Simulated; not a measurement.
# Dielectric response of CaF2 (111) films

Wanted: ε of fluorite CaF2 (111) by finite fields on slabs, and the band edges against the vacuum where run.

Method: plane-wave DFT, PBE, built-in PAW, in the first sound run; inputs show where later runs differ.

**What experiment says.**

For CaF2, fluorite (Bridgman-grown crystal machined into a cylinder, 15 K), “Microwave characterisation of CaF2 at cryogenic temperatures using a dielectric resonator technique” (2012, arxiv:1209.0110) gives, by TE011 dielectric resonator: static dielectric constant (real relative permittivity at 29.25 GHz, 15 K) 6.483 ± 0.026 [Microwave value at 29.25 GHz; abstract gives 6.484 at 15 K; uncertainty dominated by …].

## (1) The structure

The cell holds 6 atoms: 4 F and 2 Ca. Its edges and angles: a = 3.861 Å, b = 3.861 Å, c = 22.728 Å, α = 90.0°, β = 90.0°, γ = 120.0°. It derives from CaF2 (fluorite CaF2). Vacuum lies along c.

## (2) Relaxing the slab, 6 atoms, units 2

The structure is relaxed first, because levels and dipoles at a surface follow the positions of the outer atoms.

File input.yaml:

```yaml
crystal:
  lattice:
    - [3.86080303, 0.0, 0.0]
    - [-1.93040151, 3.3435535, 0.0]
    - [0.0, 0.0, 22.7284987047]
  atoms:
    - { symbol: F, position: [0.66666667, 0.33333333, 0.3959786397] }
    - { symbol: Ca, position: [0.33333333, 0.66666667, 0.4306524265] }
    - { symbol: F, position: [0.0, 0.0, 0.4653262132] }
    - { symbol: F, position: [0.33333333, 0.66666667, 0.5346737868] }
    - { symbol: Ca, position: [0.0, 0.0, 0.5693475735] }
    - { symbol: F, position: [0.66666667, 0.33333333, 0.6040213603] }
kpoints:
  mp_grid: { grid: [12, 12, 1] }
hamiltonian:
  xc: pbe
scf:
  occupations: { method: fixed }
  convergence: { dr2_threshold: 1.0e-09 }
efield:
  axis: 3
  dipole_correction: true
  ramp_position: 0.97
  ramp_width: 0.06
relax:
  f_tol: 0.003
  max_steps: 100
output:
  eigenvalues: true
  write_potential: true
  write_density: true
  volumetric_format: npy
```

Run with:

```
dft run input.yaml --threads 4 --pin off --max-ram 12288MiB --backend cpu --events-out ev --progress --plain --runs-dir out
```

Numbers of over 12 decimals in the logs are rounded to 6 here.

The program printed:

```text
Engine: dft, aarch64-unknown-linux-gnu
Pseudopotentials: kind: paw
Pseudopotential: F, paw, valence charge 7, recommended cutoff 420 eV (normal), F.paw
Pseudopotential: Ca, paw, valence charge 10, recommended cutoff 420 eV (normal), Ca.paw
Functional definition: PBE
  parameter kappa = 0.804
  parameter beta = 0.066725
  exchange = pbe_x(kappa = kappa, mu = beta*pi^2/3)
  correlation = pbe_c(beta = beta)
Crystal: 6 atoms, lattice volume = 293.398 Å³
Basis set: ecut = 420 eV, 5787 PW (Γ), exchange–correlation on 54×54×320 points (8 copies of the dense FFT grid, shifted against one another)
Bands: 30, of which v1, the nominal top of the filled ones, is band 24 counted from 1 (23 counted from 0)
Symmetry: 6 space group operations
k-points: 19 of 144 (time reversal used)
Non-local potential: F, projectors of the file, l = 0: 2, l = 1: 2, l = 2: 1
Non-local potential: Ca, projectors of the file, l = 0: 3, l = 1: 2, l = 2: 2
PAW form: soft (Blöchl's): semilocal exchange-correlation on the pseudo side does not see the compensation charge
PAW one-centre angular grid: F, 110 points (default); XC on 64 Gauss nodes
PAW one-centre angular grid: Ca, 110 points (default); XC on 64 Gauss nodes
Initial density: superposition of atomic densities (neutral atoms: chi_scale 0, normalization atom), corrected by the library's trained network
Initial wavefunctions: pseudopotential atomic-orbital guess
Functional: x = pbe(κ = 0.804, μ = 0.219515), c = pbe(β = 0.066725)
SCF iter   1: F=—  HF=-6879.047598 eV  |F-HF|=—  |Δ(HF+E_count)|=         —  Δρ=6.73e-4  dr2=4.70e-3  ethr=1.77e-3  p=0.000 e·Å  D=2.64e-14 V/Å  ΔV_dip=-0.00 eV  dr2_dipole=1.31e-12  V_vac-E_F(+/−)=7.78/7.78 eV  ⟨swp⟩=6.5  Hψ=2500  notcnv=0  defer=68
efield: sawtooth ramp at fractional position 0.9700 (set: `efield.ramp_position`, or a place that a band, a saddle search or an elastic batch's reference lends), width 0.0600; the density the first Hamiltonian is built on has a dipole p = 0.000 e·Å; the dipole correction subtracts the counter field D = 2.64e-14 V/Å, which shifts the + side's vacuum level by -0.00 eV against the − side's; the planar-averaged density in the ramp window peaks in size at 3.9e-6 e/Å³
preconditioner: auto → Resta (q_TF=auto, 2.018 Å⁻¹)  ε∞=1.7  [insulator: Δε(μ)=6.479 eV  Ē_g=17.459 eV  n_scr=44 (ndim 8)  ℏωp=14.4 eV  f_vac=0.696  ε∞_Penn≈1.7  vacuum switching on, ρ_ref=2.2e-2 e/Å³]
SCF iter   2: F=—  HF=-6879.049032 eV  |F-HF|=—  |Δ(HF+E_count)|=   1.43e-3  Δρ=5.45e-4  dr2=8.15e-4  ethr=9.78e-6  p=-0.000 e·Å  D=-6.07e-7 V/Å  ΔV_dip=0.00 eV  dr2_dipole=1.06e-14  V_vac-E_F(+/−)=7.87/7.87 eV  ⟨swp⟩=5.4  Hψ=1459  notcnv=0  defer=75
density mixer auto → msr1: gapped (density of states about μ 0.00 of a free-electron gas's, 44 screened modes)
SCF iter   3: F=—  HF=-6879.048970 eV  |F-HF|=—  |Δ(HF+E_count)|=   6.27e-5  Δρ=2.73e-4  dr2=1.81e-4  ethr=1.70e-6  p=-0.000 e·Å  D=-5.02e-7 V/Å  ΔV_dip=0.00 eV  dr2_dipole=1.86e-12  V_vac-E_F(+/−)=7.93/7.93 eV  ⟨swp⟩=2.7  Hψ=984  notcnv=0  defer=75
SCF iter   4: F=—  HF=-6879.048973 eV  |F-HF|=—  |Δ(HF+E_count)|=   3.78e-6  Δρ=6.88e-5  dr2=1.07e-5  ethr=3.78e-7  p=-0.000 e·Å  D=-2.35e-8 V/Å  ΔV_dip=0.00 eV  dr2_dipole=2.78e-13  V_vac-E_F(+/−)=7.95/7.95 eV  ⟨swp⟩=2.3  Hψ=795  notcnv=0  defer=75
SCF iter   5: F=—  HF=-6879.048998 eV  |F-HF|=—  |Δ(HF+E_count)|=   2.46e-5  Δρ=2.72e-5  dr2=1.19e-6  ethr=2.22e-8  p=-0.000 e·Å  D=-3.41e-7 V/Å  ΔV_dip=0.00 eV  dr2_dipole=3.52e-13  V_vac-E_F(+/−)=7.96/7.96 eV  ⟨swp⟩=2.5  Hψ=1013  notcnv=0  defer=75
SCF iter   6: F=—  HF=-6879.049058 eV  |F-HF|=—  |Δ(HF+E_count)|=   5.99e-5  Δρ=1.28e-5  dr2=3.21e-7  ethr=2.47e-9  p=-0.000 e·Å  D=-1.20e-7 V/Å  ΔV_dip=0.00 eV  dr2_dipole=5.17e-15  V_vac-E_F(+/−)=7.96/7.96 eV  ⟨swp⟩=2.0  Hψ=1022  notcnv=0  defer=75
SCF iter   7: F=—  HF=-6879.049058 eV  |F-HF|=—  |Δ(HF+E_count)|=   2.41e-8  Δρ=1.77e-6  dr2=5.91e-9  ethr=6.69e-10  p=-0.000 e·Å  D=-1.06e-7 V/Å  ΔV_dip=0.00 eV  dr2_dipole=2.28e-17  V_vac-E_F(+/−)=7.96/7.96 eV  ⟨swp⟩=2.0  Hψ=771  notcnv=0  defer=75
iter 8 did not close the SCF: its close was put off until two iterations running show no level that it waits for move by more than its bar (scf_convergence_deferred on its scf_iter line)
SCF iter   8: F=-6879.049058 eV  HF=-6879.049058 eV  |F-HF|=2.74e-10  |Δ(HF+E_count)|=   1.63e-8  Δρ=3.85e-7  dr2=2.80e-10  ethr=2.08e-12  p=-0.000 e·Å  D=-1.09e-7 V/Å  ΔV_dip=0.00 eV  dr2_dipole=5.25e-14  V_vac-E_F(+/−)=7.96/7.96 eV  ⟨swp⟩=28.9  Hψ=5920  notcnv=0
iter 9 did not close the SCF: its close was put off until two iterations running show no level that it waits for move by more than its bar (scf_convergence_deferred on its scf_iter line)
SCF iter   9: F=-6879.049058 eV  HF=-6879.049058 eV  |F-HF|=1.09e-11  |Δ(HF+E_count)|=  4.61e-10  Δρ=8.06e-8  dr2=1.19e-11  ethr=1.00e-12  p=0.000 e·Å  D=5.61e-8 V/Å  ΔV_dip=-0.00 eV  dr2_dipole=1.37e-14  V_vac-E_F(+/−)=7.96/7.96 eV  ⟨swp⟩=5.9  Hψ=3161  notcnv=0
SCF iter  10: F=-6879.049058 eV  HF=-6879.049058 eV  |F-HF|=1.82e-11  |Δ(HF+E_count)|=  4.55e-12  Δρ=3.29e-8  dr2=1.96e-12  ethr=1.00e-12  p=-0.000 e·Å  D=-3.40e-9 V/Å  ΔV_dip=0.00 eV  dr2_dipole=4.31e-17  V_vac-E_F(+/−)=7.96/7.96 eV  ⟨swp⟩=5.5  Hψ=2582  notcnv=0
SCF 1 converged in 10 iterations: F = -6879.049058 eV  dr2 = 1.96e-12
  greatest PAW one-centre occupation: 0.995 electrons in one spin orbital (limit 2), on the Ca atom at site 1 (counted from 0), in its partial waves of l = 0
relax step   1: F+E_penalty+E_count = -6879.04905794 eV  Δ(F+E_penalty+E_count) = +0.000e0 eV  max|allowed force component| = 1.706e-1 eV/Å  Δτ_max = 0.0000 Å  (10 SCF iters, accepted)
Initial density: handed on by an earlier stage of this run
Initial wavefunctions: those handed on with the density
iter 1 solved again at ethr=7.46e-5 eV; its pass at ethr=3.10e-3 eV (dr2=3.58e-2 eV) is discarded
SCF iter   1: F=—  HF=-6879.073123 eV  |F-HF|=—  |Δ(HF+E_count)|=         —  Δρ=2.61e-3  dr2=3.55e-2  ethr=7.46e-5  p=-0.000 e·Å  D=-3.40e-9 V/Å  ΔV_dip=0.00 eV  dr2_dipole=1.52e-13  V_vac-E_F(+/−)=7.95/7.95 eV  ⟨swp⟩=1.6  Hψ=2098  notcnv=0  defer=70
efield: sawtooth ramp at fractional position 0.9700 (set: `efield.ramp_position`, or a place that a band, a saddle search or an elastic batch's reference lends), width 0.0600; the density the first Hamiltonian is built on has a dipole p = -0.000 e·Å; the dipole correction subtracts the counter field D = -3.40e-9 V/Å, which shifts the + side's vacuum level by +0.00 eV against the − side's; the planar-averaged density in the ramp window peaks in size at 2.9e-7 e/Å³
[...]
SCF iter   8: F=-6879.058333 eV  HF=-6879.058333 eV  |F-HF|=5.08e-10  |Δ(HF+E_count)|=   5.36e-9  Δρ=6.41e-7  dr2=7.57e-10  ethr=2.08e-12  p=-0.000 e·Å  D=-1.22e-7 V/Å  ΔV_dip=0.00 eV  dr2_dipole=5.54e-14  V_vac-E_F(+/−)=8.17/8.17 eV  ⟨swp⟩=17.6  Hψ=4504  notcnv=0
SCF 2 converged in 8 iterations: F = -6879.058333 eV  dr2 = 7.57e-10
relax step   2: F+E_penalty+E_count = -6879.05833254 eV  Δ(F+E_penalty+E_count) = -9.275e-3 eV  max|allowed force component| = 6.602e-2 eV/Å  Δτ_max = 0.0741 Å  (8 SCF iters, accepted)
SCF iter   1: F=—  HF=-6879.060635 eV  |F-HF|=—  |Δ(HF+E_count)|=         —  Δρ=6.79e-4  dr2=2.53e-3  ethr=4.92e-5  p=-0.000 e·Å  D=-1.22e-7 V/Å  ΔV_dip=0.00 eV  dr2_dipole=5.90e-13  V_vac-E_F(+/−)=8.18/8.18 eV  ⟨swp⟩=3.1  Hψ=1208  notcnv=0  defer=75
efield: sawtooth ramp at fractional position 0.9700 (set: `efield.ramp_position`, or a place that a band, a saddle search or an elastic batch's reference lends), width 0.0600; the density the first Hamiltonian is built on has a dipole p = -0.000 e·Å; the dipole correction subtracts the counter field D = -1.22e-7 V/Å, which shifts the + side's vacuum level by +0.00 eV against the − side's; the planar-averaged density in the ramp window peaks in size at 4.5e-8 e/Å³
preconditioner: auto → Resta (q_TF=auto, 2.018 Å⁻¹)  ε∞=1.7  [insulator: Δε(μ)=6.657 eV  Ē_g=17.402 eV  n_scr=44 (ndim 8)  ℏωp=14.4 eV  f_vac=0.690  ε∞_Penn≈1.7  vacuum switching on, ρ_ref=2.2e-2 e/Å³]
SCF iter   2: F=—  HF=-6879.059692 eV  |F-HF|=—  |Δ(HF+E_count)|=   9.43e-4  Δρ=2.75e-4  dr2=3.71e-4  ethr=5.28e-6  p=0.000 e·Å  D=1.51e-7 V/Å  ΔV_dip=-0.00 eV  dr2_dipole=4.71e-13  V_vac-E_F(+/−)=8.13/8.13 eV  ⟨swp⟩=2.5  Hψ=889  notcnv=0  defer=75  κ⁻¹=1.0e0(r=1)
density mixer auto → broyden: gapped, where msr1 would fit the directions that read negative (density of states about μ 0.00 of a free-electron gas's, 44 screened modes)
SCF iter   3: F=—  HF=-6879.059551 eV  |F-HF|=—  |Δ(HF+E_count)|=   1.41e-4  Δρ=7.94e-5  dr2=9.52e-6  ethr=7.73e-7  p=-0.000 e·Å  D=-2.22e-7 V/Å  ΔV_dip=0.00 eV  dr2_dipole=2.37e-13  V_vac-E_F(+/−)=8.11/8.11 eV  ⟨swp⟩=2.0  Hψ=800  notcnv=0  defer=75  κ⁻¹=3.2e-2(r=2)
SCF iter   4: F=—  HF=-6879.059549 eV  |F-HF|=—  |Δ(HF+E_count)|=   1.40e-6  Δρ=3.48e-5  dr2=1.64e-6  ethr=1.98e-8  p=-0.000 e·Å  D=-6.94e-8 V/Å  ΔV_dip=0.00 eV  dr2_dipole=1.08e-15  V_vac-E_F(+/−)=8.10/8.10 eV  ⟨swp⟩=2.2  Hψ=925  notcnv=0  defer=57  κ⁻¹=4.2e-3(r=3)
SCF iter   5: F=—  HF=-6879.059611 eV  |F-HF|=—  |Δ(HF+E_count)|=   6.12e-5  Δρ=9.10e-6  dr2=1.17e-7  ethr=3.41e-9  p=-0.000 e·Å  D=-5.77e-8 V/Å  ΔV_dip=0.00 eV  dr2_dipole=9.14e-17  V_vac-E_F(+/−)=8.10/8.10 eV  ⟨swp⟩=2.0  Hψ=755  notcnv=0  defer=31  κ⁻¹=3.3e-4(r=4)
SCF iter   6: F=—  HF=-6879.059611 eV  |F-HF|=—  |Δ(HF+E_count)|=   1.06e-7  Δρ=2.78e-6  dr2=8.27e-9  ethr=2.43e-10  p=-0.000 e·Å  D=-6.17e-8 V/Å  ΔV_dip=0.00 eV  dr2_dipole=1.79e-16  V_vac-E_F(+/−)=8.10/8.10 eV  ⟨swp⟩=2.2  Hψ=802  notcnv=0  defer=31  κ⁻¹=1.7e-5(r=5)
SCF iter   7: F=—  HF=-6879.059611 eV  |F-HF|=—  |Δ(HF+E_count)|=   6.75e-9  Δρ=1.24e-6  dr2=1.33e-9  ethr=2.08e-12  p=-0.000 e·Å  D=-6.61e-8 V/Å  ΔV_dip=0.00 eV  dr2_dipole=6.22e-14  V_vac-E_F(+/−)=8.10/8.10 eV  ⟨swp⟩=16.5  Hψ=4460  notcnv=0  κ⁻¹=2.4e-6(r=6)
iter 8 did not close the SCF: its close was put off until two iterations running show no level that it waits for move by more than its bar (scf_convergence_deferred on its scf_iter line)
SCF iter   8: F=-6879.059611 eV  HF=-6879.059611 eV  |F-HF|=9.09e-11  |Δ(HF+E_count)|=   1.46e-9  Δρ=1.76e-7  dr2=4.99e-11  ethr=2.08e-12  p=0.000 e·Å  D=5.06e-8 V/Å  ΔV_dip=-0.00 eV  dr2_dipole=3.05e-16  V_vac-E_F(+/−)=8.10/8.10 eV  ⟨swp⟩=7.4  Hψ=3186  notcnv=0  κ⁻¹=3.2e-8(r=7)
SCF iter   9: F=-6879.059611 eV  HF=-6879.059611 eV  |F-HF|=1.27e-11  |Δ(HF+E_count)|=  9.64e-11  Δρ=6.75e-8  dr2=6.82e-12  ethr=1.00e-12  p=0.000 e·Å  D=4.86e-8 V/Å  ΔV_dip=-0.00 eV  dr2_dipole=2.79e-17  V_vac-E_F(+/−)=8.10/8.10 eV  ⟨swp⟩=5.4  Hψ=2834  notcnv=0
SCF 3 converged in 9 iterations: F = -6879.059611 eV  dr2 = 6.82e-12
  greatest PAW one-centre occupation: 0.995 electrons in one spin orbital (limit 2), on the Ca atom at site 4 (counted from 0), in its partial waves of l = 0
relax step   3: F+E_penalty+E_count = -6879.05961077 eV  Δ(F+E_penalty+E_count) = -1.278e-3 eV  max|allowed force component| = 2.428e-3 eV/Å  Δτ_max = 0.0195 Å  (9 SCF iters, accepted)
WARN: The output density's exchange-correlation potential varies sharply where the density is thin. Do not read a vacuum level from v_tot or v_xc, or from such a field of the output density. On a cell that repeats whose density bears no net charge and no dipole along the vacuum's axis use v_es (v_loc + v_h of the components); under efield.dipole_correction with no amplitude use v_es + v_field, which holds any externa [...]
SCF converged after 9 iterations
Stability not checked: this state was not tested for a lower state beside it, because the mixer in use, unlike msr1, does not test its closes by its own steps (another_mixer; see scf.mixing.algorithm and scf.lower_state_search)
Free energy (F): -6879.059611 eV
Harris-Foulkes:  -6879.059611 eV  (|F-HF|=1.27e-11)
Internal energy: -6879.059611 eV  (E = F + TS)
E sigma→0 (E₀):  -6879.059611 eV
Fermi energy:    -4.900946 eV
Dipole field:    D = 0.000000 V/Å  (p = 0.000000 e·Å, saw-weighted, corrected)
Work function:   Φ+ = 8.1046 eV   Φ− = 8.1046 eV
Levels:          The Fermi level and band energies are counted from a zero that moves with the ramp; work functions are not
--- Per-component energies (eV) ---
  E_band       = -765.001211
  E_kinetic    = 1383.332056
  E_local      = -36502.685201  (includes V_loc(G=0)·N_el)
  E_nonlocal   = 419.733070
  E_hartree    = 17541.423691
  E_xc         = -596.716935
  E_vxc        = -755.284008  (∫ρ·V_xc dr)
  E_paw        = -2518.507030  (= ΣΔE_a)
  E_vpaw       = -392.952789  (= ΣTr[D̂ρ^β])
  E_aug_tail   = 0.008203  (compensation charges beyond the density's cutoff)
  E_efield     = 0.000000  (sawtooth field / dipole correction)
  E_vefield    = -0.000000  (∫n·V_field dr)
  E_ewald      = 13394.352535
  E_smearing   = -0.000000  (= −TS)
  E_closure    = -0.000000  (closes the sum)
  Σ components = -6879.059611   (vs F -6879.059611, Δ=0.00e0)
--- Forces (eV/Å), atoms counted from 1 ---
  atom   1  F      0.00000000     0.00000000    -0.00239950
  atom   2  Ca    -0.00000000    -0.00000000     0.00000515
  atom   3  F     -0.00000000    -0.00000000    -0.00242671
  atom   4  F      0.00000000     0.00000000     0.00242765
  atom   5  Ca     0.00000000     0.00000000    -0.00000620
  atom   6  F     -0.00000000    -0.00000000     0.00239961
  max |Σ_I F_I| component: 1.56e-8 eV/Å
--- Band table (eV; the first three rows and the last of 19) ---
  k-point 0: bands = [... 20 lower, -5.2869, -5.1929, -5.1084, -5.1084, 1.7162, 2.1147, 3.2185, 3.7879, ... 2 higher]
  k-point 1: bands = [... 20 lower, -5.2886, -5.1579, -5.1133, -5.1111, 1.8374, 2.2030, 3.3161, 3.7995, ... 2 higher]
  k-point 2: bands = [... 20 lower, -5.2505, -5.1332, -5.1199, -5.0718, 2.1687, 2.4578, 3.5845, 3.7275, ... 2 higher]
  k-point 18: bands = [... 20 lower, -5.1669, -5.1669, -5.1125, -4.9361, 3.5106, 3.8102, 3.8102, 4.1185, ... 2 higher]
--- Relaxed structure (3 steps of the walk, 3 accepted, 0 SCFs on fresh bases) ---
  F+E_penalty+E_count = -6879.05961077 eV   max|allowed force component| = 2.428e-3 eV/Å
  atoms:
    - { symbol: F, position: [0.666667, 0.333333, 0.393578] }
    - { symbol: Ca, position: [0.333333, 0.666667, 0.429985] }
    - { symbol: F, position: [-1.3277381542272518e-19, 0, 0.465936] }
    - { symbol: F, position: [0.333333, 0.666667, 0.534064] }
    - { symbol: Ca, position: [-1.453917114250707e-19, 0, 0.570015] }
    - { symbol: F, position: [0.666667, 0.333333, 0.606422] }
```

Run time: 16 s. Hardware: 4 threads of Arm Neoverse V1, shared host; peak memory 0.63 GiB.

The steps of the relaxation:

```csv
step,energy less that of the first step (eV),largest force component (eV/Å)
1,0.0000,0.1706
2,-0.0093,0.0660
3,-0.0106,0.0024
```

Forces are held to the 6 operations that the run works with; a distortion that breaks them can't arise in this run.

The atoms that moved most (Å):

| atom | dx | dy | dz | length |
| --- | --- | --- | --- | --- |
| F6 | 0.000 | 0.000 | 0.055 | 0.055 |
| F1 | 0.000 | 0.000 | -0.055 | 0.055 |
| Ca5 | 0.000 | 0.000 | 0.015 | 0.015 |
| Ca2 | 0.000 | 0.000 | -0.015 | 0.015 |
| F4 | 0.000 | 0.000 | -0.014 | 0.014 |
| F3 | 0.000 | 0.000 | 0.014 | 0.014 |

The relaxed structure:

```xyz
6
Lattice="3.8608 0.0000 0.0000 -1.9304 3.3436 0.0000 0.0000 0.0000 22.7285" Properties=species:S:1:pos:R:3
F     1.9304    1.1145    8.9454
Ca    0.0000    2.2290    9.7729
F     0.0000    0.0000   10.5900
F     0.0000    2.2290   12.1385
Ca    0.0000    0.0000   12.9556
F     1.9304    1.1145   13.7831
```

Numbers from this step:

```
gap on the k-mesh             : 6.617 eV
dipole along the normal       : 8.83e-8 e·Å
ionisation energy, upper face : 8.105 eV
electron affinity, upper face : 1.488 eV
```

Running mean over 3.152 Å of the planar mean; the ramp of the sawtooth is left out. Electron's electrostatic potential energy less the highest filled level against z:

z (Å), electron's electrostatic potential energy less the highest filled level (eV) and a bar from the least value:
```
      3.0       8.10 ##############################
      3.5       8.10 ##############################
      4.0       8.10 ##############################
      4.5       8.10 ##############################
      5.0       8.10 ##############################
      5.5       8.10 ##############################
      6.0       8.09 ##############################
      6.5       8.04 ##############################
      7.0       7.68 ############################
      7.5       6.48 ########################
      8.0       4.67 ##################
      8.5       2.73 ##########
      9.0       1.00 ####
      9.5       0.00 #
     10.0      -0.16 
     10.5      -0.11 
     11.0      -0.09 
     11.5      -0.10 
     12.0      -0.09 
     12.5      -0.14 
     13.0      -0.13 
     13.5       0.43 ##
     14.0       1.88 #######
     14.5       3.78 ##############
     15.0       5.70 #####################
     15.5       7.23 ###########################
     16.0       7.96 #############################
     16.5       8.08 ##############################
     17.0       8.10 ##############################
     17.5       8.10 ##############################
     18.0       8.10 ##############################
     18.5       8.10 ##############################
     19.0       8.10 ##############################
     19.5       8.10 ##############################
```

The relaxation took 3 steps and lowered the energy by 0.011 eV; the largest force on the free atoms ends at 0.0024 eV/Å.

The gap is 6.62 eV, with the valence edge 8.10 eV and the conduction edge 1.49 eV under the upper vacuum level.

[end of part 1 of 5]

[Logs are printed without paths, hosts, clocks, repeated set-up lines and the standing remarks that a program may print on its own settings, such as how far it seeks lower states.]

[Hosts, paths, dates, database ids (printed as entryN), source tags and the programs' standing remarks are cut or masked in the printed files.]

[Maps of the electrostatic potential energy from the program leave out the sawtooth potential of an applied field or a dipole correction, so their vacuum need not be flat; planar profiles and work functions include it.]
